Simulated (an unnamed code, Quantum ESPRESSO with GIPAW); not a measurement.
# VCl3O: which site gives which 35Cl line?

The values are calculated: DFT, PBEsol, plane-wave PAW (pslibrary 1.0.0 recipes), scalar-relativistic, GIPAW shieldings (Quantum ESPRESSO with GIPAW, a patched development version); field gradients by the unnamed code. Shieldings are without the macroscopic shape term, which is common to all sites.

```
V Cl O
1.0
     4.96398    0.00000    0.00000
     0.00000    9.37686    0.00000
     0.00000    0.00000   11.53302
V Cl O
4 12 4
Direct
  0.64158 0.25000 0.04245
  0.14158 0.25000 0.45755
  0.35842 0.75000 0.95755
  0.85842 0.75000 0.54245
  0.22706 0.56219 0.87085
  0.77294 0.43781 0.12915
  0.72706 0.56219 0.62915
  0.22706 0.93781 0.87085
  0.72706 0.93781 0.62915
  0.27294 0.06219 0.37085
  0.27294 0.43781 0.37085
  0.77294 0.06219 0.12915
  0.76367 0.25000 0.86543
  0.23633 0.75000 0.13457
  0.26367 0.25000 0.63457
  0.73633 0.75000 0.36543
  0.32582 0.25000 0.04470
  0.82582 0.25000 0.45530
  0.67418 0.75000 0.95530
  0.17418 0.75000 0.54470
```

The cell is a computed entry of the Materials Project. The coordinates shown are those after relaxation (atoms relaxed).

The Cl sites:

```tsv
site	atom no.	atoms in cell	site symmetry	surroundings	bonds (Å)
Cl(1)	5	8	1	bound to V	2.128
Cl(2)	13	4	m	bound to V	2.130
```

The lines to be assigned:

```tsv
line	σ_iso (ppm)	relative area	span (ppm)	skew	|C_Q| (MHz)	η_Q
A	-1.9	1	1332.8	-0.64	18.69	1.00
B	-10.8	2	1335.7	-0.66	19.05	0.93
```

Simulated spectrum: 35Cl static powder, 11.7 T (48.9 MHz), central transition to second order, lines broadened by 726 ppm; the axis counts ppm from the isotropic position of the most shielded site, as −Δσ; rigid lattice, with dipolar and J couplings and satellite transitions left out.

offset (ppm), intensity and a bar:
```
    16305       0.00 
    14908       0.00 
    13510       0.00 
    12113       0.06 ##
    10823       0.19 ######
     9426       0.20 ######
     8029       0.22 #######
     6739       0.23 #######
     5342       0.25 ########
     3944       0.32 #########
     2655       0.57 #################
     1257       0.79 ########################
      290       1.00 ##############################
     -140       1.00 ##############################
    -1537       0.70 #####################
    -2827       0.57 #################
    -4224       0.49 ###############
    -5622       0.44 #############
    -6911       0.40 ############
    -8309       0.37 ###########
    -9706       0.34 ##########
   -10996       0.32 ##########
   -12393       0.31 #########
   -13790       0.29 #########
   -15187       0.27 ########
   -16477       0.26 ########
   -17874       0.25 ########
   -19272       0.24 #######
   -20562       0.23 #######
   -21959       0.22 #######
   -23356       0.21 ######
   -24646       0.03 #
   -26043       0.00 
   -27440       0.00 
   -28730       0.00
```

Most prominent maxima (ppm: height): 290: 1.00.

**Question.** Which site gives which line?

The calculated assignment is A is Cl(2) (bound to V); B is Cl(1) (bound to V). The areas settle A and B, whose multiplicities are unique.

Wall times in the study that this comes from, which may hold more runs than are used here (PBEsol, VCl3O, 20 atoms, k-mesh 5×3×2), on shared hosts:

| program | run | cutoff | hardware | wall time |
| --- | --- | --- | --- | --- |
| unnamed code | SCF and fields at the nuclei | 420 eV | 8 threads of Arm Neoverse V2 | 3.8 s |

Each time is that of one step. Some steps read the files of earlier runs, which need not all be listed here.

[Banner, clock, file and message-heading lines were taken out of the pw.x and gipaw.x logs.]

[Logs are printed without paths, hosts, clocks, repeated set-up lines and the standing remarks that a program may print on its own settings, such as how far it seeks lower states.]

[Hosts, paths, dates, database ids (printed as entryN), source tags and the programs' standing remarks are cut or masked in the printed files.]

[This study's Quantum ESPRESSO runs used a patched development version (8.0dev).]
